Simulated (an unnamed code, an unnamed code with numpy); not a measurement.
# ZnCdS2: band edges against volume, part 2 of 2

Wanted: the band edges of ZnCdS2 over a range of volumes. The cell was relaxed beforehand at this level; its volume lies 2.5 % under that of the starting entry.

unnamed code; DFT PBEsol, scalar-relativistic, plane waves, PAW.

So far, gap on the ground-state mesh (eV): step 2 (tighter thresholds) 1.38; step 5 (effective masses, V/V0 1.06) 1.21; step 8 (effective masses, V/V0 1.03) 1.29; step 11 (curvature at the band edges, V/V0 0.97) 1.46.

## Step 12: Another volume, V/V0 0.94

The cell differs from the one that the last finished run ended in (a 3.885 → 3.847 Å, b 3.885 → 3.847 Å, c 5.605 → 5.539 Å).

input.yaml

```yaml
crystal:
  lattice:
    - [3.8473292814, 0.0, 0.0]
    - [0.0, 3.8473292814, 0.0]
    - [0.0, 0.0, 5.5389819218]
  atoms:
    - { symbol: Zn, position: [0.0, 0.0, 0.5] }
    - { symbol: Cd, position: [0.5, 0.5, 0.0] }
    - { symbol: S, position: [0.5, 0.0, 0.2753819879] }
    - { symbol: S, position: [0.0, 0.5, 0.7246180121] }
kpoints:
  mp_grid: { grid: [8, 8, 6] }
hamiltonian:
  xc: pbesol
scf:
  occupations: { method: gaussian, width: 0.02 }
output:
  forces: true
  stress: true
  eigenvalues: true
relax:
  adjacent_minimum: "off"
  f_tol: 0.001
  max_steps: 60
  cell: { stress_tol: 0.02, fix: [volume] }
```

On the command line:

```sh
$ dft run input.yaml --threads 4 --pin off --max-ram 8192MiB --backend cpu --events-out ev --progress --plain --runs-dir out
```

It took 16 s on 4 threads of Arm Neoverse V2, shared host; peak memory 0.45 GiB; 59 s of CPU time.

Relaxation path:

```csv
step,energy less that of the first step (eV),largest force component (eV/Å),pressure (GPa),volume (Å³)
1,0.0000,0.0501,4.95,81.99
2,-0.0003,0.0106,4.94,81.99
3,-0.0003,0.0039,4.93,81.99
4,-0.0003,0.0016,4.93,81.99
5,-0.0003,0.0000,4.93,81.99
6*,-0.0003,0.0000,4.93,81.99
```

Relaxation steps marked * repeat the geometry before them on a plane-wave basis chosen anew for their cell, so energy and pressure can jump there.

The run keeps the 8 symmetry operations that it works with, so distortions that break them were not tested.

```csv
"conventional cell, symmetrised",before,after,change
a (Å),3.847,3.840,-0.2 %
b (Å),3.847,3.840,-0.2 %
c (Å),5.539,5.560,+0.4 %
volume (Å³/atom),20.50,20.50,-0.0 %
```

The relaxed structure:

```cif
data_structure
_symmetry_space_group_name_H-M 'P 1'
_symmetry_Int_Tables_number 1
_cell_length_a 3.8402
_cell_length_b 3.8402
_cell_length_c 5.5596
_cell_angle_alpha 90.000
_cell_angle_beta 90.000
_cell_angle_gamma 90.000
_cell_volume 81.99
loop_
_atom_site_label
_atom_site_type_symbol
_atom_site_fract_x
_atom_site_fract_y
_atom_site_fract_z
_atom_site_occupancy
Zn1 Zn 0.00000 0.00000 0.50000 1
Cd2 Cd 0.50000 0.50000 0.00000 1
S3 S 0.50000 0.00000 0.27600 1
S4 S 0.00000 0.50000 0.72400 1
```

The cell shrank by 0.0 % in volume.

## Step 13: Bands over the whole zone, band mesh 12×12×8, V/V0 0.94

input.yaml

```yaml
crystal:
  lattice:
    - [3.8401772635, 0.0, 0.0]
    - [0.0, 3.8401772635, 0.0]
    - [0.0, 0.0, 5.5596329412]
  atoms:
    - { symbol: Zn, position: [0.0, 0.0, 0.5] }
    - { symbol: Cd, position: [0.5, 0.5, 0.0] }
    - { symbol: S, position: [0.5, 0.0, 0.2759983153] }
    - { symbol: S, position: [0.0, 0.5, 0.7240016847] }
kpoints:
  mp_grid: { grid: [8, 8, 6] }
  band_path:
    path:
      - [[0.0, 0.0, 0.0], [0.0, 0.5, 0.0], [0.5, 0.5, 0.0], [0.0, 0.0, 0.0], [0.0, 0.0, 0.5], [0.0, 0.5, 0.5], [0.5, 0.5, 0.5], [0.0, 0.0, 0.5]]
      - [[0.0, 0.5, 0.0], [0.0, 0.5, 0.5]]
      - [[0.5, 0.5, 0.0], [0.5, 0.5, 0.5]]
    npoints: 8
hamiltonian:
  xc: pbesol
scf:
  occupations: { method: gaussian, width: 0.01 }
  n_extra_bands: 10
output:
  eigenvalues: true
  boltztrap: { nscf_kmesh: [12, 12, 8] }
checkpoint:
  read: start.run
  write: ck
  compress: false
  write_wavefunctions: false
  write_every: 100000
```

The job ended after 9.6 s (4 threads; peak memory 0.47 GiB).

## Step 14: Effective masses, V/V0 0.94

input.yaml, the sections that differ from step 13:

```yaml
kpoints:
  mp_grid: { grid: [8, 8, 6] }
output:
  eigenvalues: true
  eigenstates:
    kpoints:
      - [0.0, 0.0, 0.0]
      - [0.004889466, 0.0, 0.0]
      - [0.0, 0.004889466, 0.0]
      - [0.0, 0.0, 0.007078745]
      - [0.003457374, 0.003457374, 0.0]
      - [0.003457374, -0.003457374, 0.0]
      - [0.003457374, 0.0, 0.005005428]
      - [0.003457374, 0.0, -0.005005428]
      [... 98 more points cut here ...]
# crystal, hamiltonian, scf, checkpoint: as in step 13
```

Wall time 7 s (4 threads); peak memory 0.44 GiB; 27 s of CPU time.

At V/V0 = 0.94 the gap is 1.55 eV, from Γ to Γ, against 1.46 eV (Γ to Γ) at 0.97.

## Step 15: Another volume, V/V0 0.9

The cell differs from the one that the last finished run ended in (a 3.840 → 3.792 Å, b 3.840 → 3.792 Å, c 5.560 → 5.459 Å).

input.yaml

```yaml
crystal:
  lattice:
    - [3.7919643279, 0.0, 0.0]
    - [0.0, 3.7919643279, 0.0]
    - [0.0, 0.0, 5.4592732578]
  atoms:
    - { symbol: Zn, position: [0.0, 0.0, 0.5] }
    - { symbol: Cd, position: [0.5, 0.5, 0.0] }
    - { symbol: S, position: [0.5, 0.0, 0.2753819879] }
    - { symbol: S, position: [0.0, 0.5, 0.7246180121] }
kpoints:
  mp_grid: { grid: [8, 8, 6] }
hamiltonian:
  xc: pbesol
scf:
  occupations: { method: gaussian, width: 0.02 }
output:
  forces: true
  stress: true
  eigenvalues: true
relax:
  adjacent_minimum: "off"
  f_tol: 0.001
  max_steps: 60
  cell: { stress_tol: 0.02, fix: [volume] }
```

Elapsed: 16 s, on 4 threads; peak memory 0.45 GiB.

The relaxation ends with a largest force component of 2.1e-5 eV/Å.

## Step 16: Bands over the whole zone, band mesh 12×12×8, V/V0 0.9

input.yaml

```yaml
crystal:
  lattice:
    - [3.7764646424, 0.0, 0.0]
    - [0.0, 3.7764646424, 0.0]
    - [0.0, 0.0, 5.5041780419]
  atoms:
    - { symbol: Zn, position: [0.0, 0.0, 0.5] }
    - { symbol: Cd, position: [0.5, 0.5, 0.0] }
    - { symbol: S, position: [0.5, 0.0, 0.2763528291] }
    - { symbol: S, position: [0.0, 0.5, 0.7236471709] }
kpoints:
  mp_grid: { grid: [8, 8, 6] }
  band_path:
    path:
      - [[0.0, 0.0, 0.0], [0.0, 0.5, 0.0], [0.5, 0.5, 0.0], [0.0, 0.0, 0.0], [0.0, 0.0, 0.5], [0.0, 0.5, 0.5], [0.5, 0.5, 0.5], [0.0, 0.0, 0.5]]
      - [[0.0, 0.5, 0.0], [0.0, 0.5, 0.5]]
      - [[0.5, 0.5, 0.0], [0.5, 0.5, 0.5]]
    npoints: 8
hamiltonian:
  xc: pbesol
scf:
  occupations: { method: gaussian, width: 0.01 }
  n_extra_bands: 10
output:
  eigenvalues: true
  boltztrap: { nscf_kmesh: [12, 12, 8] }
checkpoint:
  read: start.run
  write: ck
  compress: false
  write_wavefunctions: false
  write_every: 100000
```

It took 9.3 s on 4 threads; peak memory 0.47 GiB.

## Step 17: Effective masses, V/V0 0.9

input.yaml, the sections that differ from step 16:

```yaml
kpoints:
  mp_grid: { grid: [8, 8, 6] }
output:
  eigenvalues: true
  eigenstates:
    kpoints:
      - [0.0, 0.0, 0.0]
      - [0.004808344, 0.0, 0.0]
      - [0.0, 0.004808344, 0.0]
      - [0.0, 0.0, 0.007008137]
      - [0.003400013, 0.003400013, 0.0]
      - [0.003400013, -0.003400013, 0.0]
      - [0.003400013, 0.0, 0.004955501]
      - [0.003400013, 0.0, -0.004955501]
      [... 98 more points cut here ...]
# crystal, hamiltonian, scf, checkpoint: as in step 16
```

Wall time 7 s (4 threads); peak memory 0.43 GiB.

At V/V0 = 0.9 the gap is 1.66 eV, from Γ to Γ, against 1.55 eV (Γ to Γ) at 0.94.

## Step 18: Another volume, V/V0 0.85

The cell differs from the one that the last finished run ended in (a 3.776 → 3.720 Å, b 3.776 → 3.720 Å, c 5.504 → 5.356 Å).

input.yaml

```yaml
crystal:
  lattice:
    - [3.7204006813, 0.0, 0.0]
    - [0.0, 3.7204006813, 0.0]
    - [0.0, 0.0, 5.3562434116]
  atoms:
    - { symbol: Zn, position: [0.0, 0.0, 0.5] }
    - { symbol: Cd, position: [0.5, 0.5, 0.0] }
    - { symbol: S, position: [0.5, 0.0, 0.2753819879] }
    - { symbol: S, position: [0.0, 0.5, 0.7246180121] }
kpoints:
  mp_grid: { grid: [8, 8, 6] }
hamiltonian:
  xc: pbesol
scf:
  occupations: { method: gaussian, width: 0.02 }
output:
  forces: true
  stress: true
  eigenvalues: true
relax:
  adjacent_minimum: "off"
  f_tol: 0.001
  max_steps: 60
  cell: { stress_tol: 0.02, fix: [volume] }
```

It took 16 s on 4 threads; peak memory 0.43 GiB.

The relaxation ends with a largest force component of 2.1e-4 eV/Å.

## Step 19: Bands over the whole zone, band mesh 12×12×8, V/V0 0.85

input.yaml

```yaml
crystal:
  lattice:
    - [3.6850028026, 0.0, 0.0]
    - [0.0, 3.6850028026, 0.0]
    - [0.0, 0.0, 5.4596410509]
  atoms:
    - { symbol: Zn, position: [0.0, 0.0, 0.5] }
    - { symbol: Cd, position: [0.5, 0.5, 0.0] }
    - { symbol: S, position: [0.5, 0.0, 0.2766376564] }
    - { symbol: S, position: [0.0, 0.5, 0.7233623436] }
kpoints:
  mp_grid: { grid: [8, 8, 6] }
  band_path:
    path:
      - [[0.0, 0.0, 0.0], [0.0, 0.5, 0.0], [0.5, 0.5, 0.0], [0.0, 0.0, 0.0], [0.0, 0.0, 0.5], [0.0, 0.5, 0.5], [0.5, 0.5, 0.5], [0.0, 0.0, 0.5]]
      - [[0.0, 0.5, 0.0], [0.0, 0.5, 0.5]]
      - [[0.5, 0.5, 0.0], [0.5, 0.5, 0.5]]
    npoints: 8
hamiltonian:
  xc: pbesol
scf:
  occupations: { method: gaussian, width: 0.01 }
  n_extra_bands: 10
output:
  eigenvalues: true
  boltztrap: { nscf_kmesh: [12, 12, 8] }
checkpoint:
  read: start.run
  write: ck
  compress: false
  write_wavefunctions: false
  write_every: 100000
```

Run time: 9 s. Hardware: 4 threads; peak memory 0.46 GiB.

The electronic bands at the labelled points (eV, zero at the Fermi level of the run; v1 is the highest filled band, c1 the lowest empty one):

```csv
point,v4,v3,v2,v1,c1,c2,c3,c4
Γ,-3.69,-1.24,-0.90,-0.90,0.90,2.26,3.27,5.24
halfway,-3.18,-3.12,-2.07,-1.13,2.53,2.97,4.71,5.29
X,-4.39,-3.88,-2.31,-1.75,3.57,4.29,4.92,5.06
halfway,-4.18,-3.79,-3.62,-3.01,2.85,3.22,3.90,4.48
M,-4.00,-3.73,-3.73,-3.70,1.86,1.86,2.69,3.27
halfway,-4.28,-3.53,-2.62,-2.37,2.84,3.64,4.36,5.63
Γ,-3.69,-1.24,-0.90,-0.90,0.90,2.26,3.27,5.24
halfway,-3.37,-2.27,-1.38,-1.38,2.03,2.42,3.41,4.69
Z,-2.80,-2.80,-2.10,-2.10,2.71,3.32,3.42,4.00
halfway,-2.57,-2.55,-2.37,-1.89,2.75,3.39,4.77,5.13
R,-2.32,-2.27,-2.10,-1.68,2.10,2.23,5.04,5.89
halfway,-4.03,-3.46,-2.80,-2.73,3.64,3.69,4.41,4.60
A,-4.40,-4.40,-4.35,-4.09,4.24,4.24,5.12,5.28
halfway,-4.06,-3.75,-2.43,-1.88,3.44,3.90,5.36,5.42
Z,-2.80,-2.80,-2.10,-2.10,2.71,3.32,3.42,4.00
jump to X,-4.39,-3.88,-2.31,-1.75,3.57,4.29,4.92,5.06
halfway,-3.16,-2.91,-2.31,-1.72,2.88,3.10,4.75,5.56
R,-2.32,-2.27,-2.10,-1.68,2.10,2.23,5.04,5.89
jump to M,-4.00,-3.73,-3.73,-3.70,1.86,1.86,2.69,3.27
halfway,-4.08,-4.08,-4.05,-4.03,2.76,2.76,3.60,3.97
A,-4.40,-4.40,-4.35,-4.09,4.24,4.24,5.12,5.28
```

On this path the gap is direct, 1.79 eV, with the valence top at Γ and the conduction bottom at Γ.

## Step 20: Effective masses, V/V0 0.85

input.yaml, the sections that differ from step 19:

```yaml
kpoints:
  mp_grid: { grid: [8, 8, 6] }
output:
  eigenvalues: true
  eigenstates:
    kpoints:
      - [0.0, 0.0, 0.0]
      - [0.004691891, 0.0, 0.0]
      - [0.0, 0.004691891, 0.0]
      - [0.0, 0.0, 0.006951431]
      - [0.003317668, 0.003317668, 0.0]
      - [0.003317668, -0.003317668, 0.0]
      - [0.003317668, 0.0, 0.004915404]
      - [0.003317668, 0.0, -0.004915404]
      [... 151 more points cut here ...]
# crystal, hamiltonian, scf, checkpoint: as in step 19
```

The job ended after 8.9 s (4 threads; peak memory 0.47 GiB; 35 s of CPU time).

At V/V0 = 0.85 the gap is 1.79 eV, from Γ to Γ, against 1.66 eV (Γ to Γ) at 0.9.

## Step 21: The series

This step: DFT PBEsol, scalar-relativistic, plane waves, PAW (unnamed code with numpy post-processing).

Series, by row:

```csv
V/V0,pressure (GPa),gap (eV),VBM,CBM,electron conductivity mass (m_e),hole conductivity mass (m_e)
1.06,-3.54,1.213,Γ,Γ,0.128,0.958
1.03,-1.92,1.294,Γ,Γ,0.134,0.918
0.97,2.26,1.461,Γ,Γ,0.145,0.795
0.94,4.93,1.546,Γ,Γ,0.151,0.759
0.9,9.24,1.66,Γ,Γ,0.159,0.712
0.85,16.17,1.794,Γ,Γ,0.169,0.653
```

Table of gap by pressure:

```csv
pressure (GPa),gap (eV)
-3.54,1.21
-1.92,1.29
2.26,1.46
4.93,1.55
9.24,1.66
16.17,1.79
```

## Step 22: Outcome

| Item | Value |
| --- | --- |
| V/V0, first and last | 1.06 and 0.85 |
| pressure (GPa), first and last | -3.54 and 16.17 |
| gap (eV), first and last | 1.213 and 1.794 |
| electron conductivity mass (m_e), first and last | 0.128 and 0.169 |
| hole conductivity mass (m_e), first and last | 0.958 and 0.653 |

What this shows: A parabola through the 4 points from -3.5 to 4.9 GPa with the conduction minimum at Γ gives a gap of 1.38 eV and a slope of 41 meV/GPa at zero pressure. The gap opens with pressure over the whole range. A real crystal may change phase within this range. Semilocal functionals usually give gaps that are too small, and light masses that are too light along with them. Spin–orbit coupling is left out, which can shift and split bands of the heavier elements.

[Launcher and loader lines and one remark on files are left out of these logs.]

[Logs are printed without paths, hosts, clocks, repeated set-up lines and the standing remarks that a program may print on its own settings, such as how far it seeks lower states.]

[Hosts, paths, dates, database ids (printed as entryN), source tags and the programs' standing remarks are cut or masked in the printed files.]
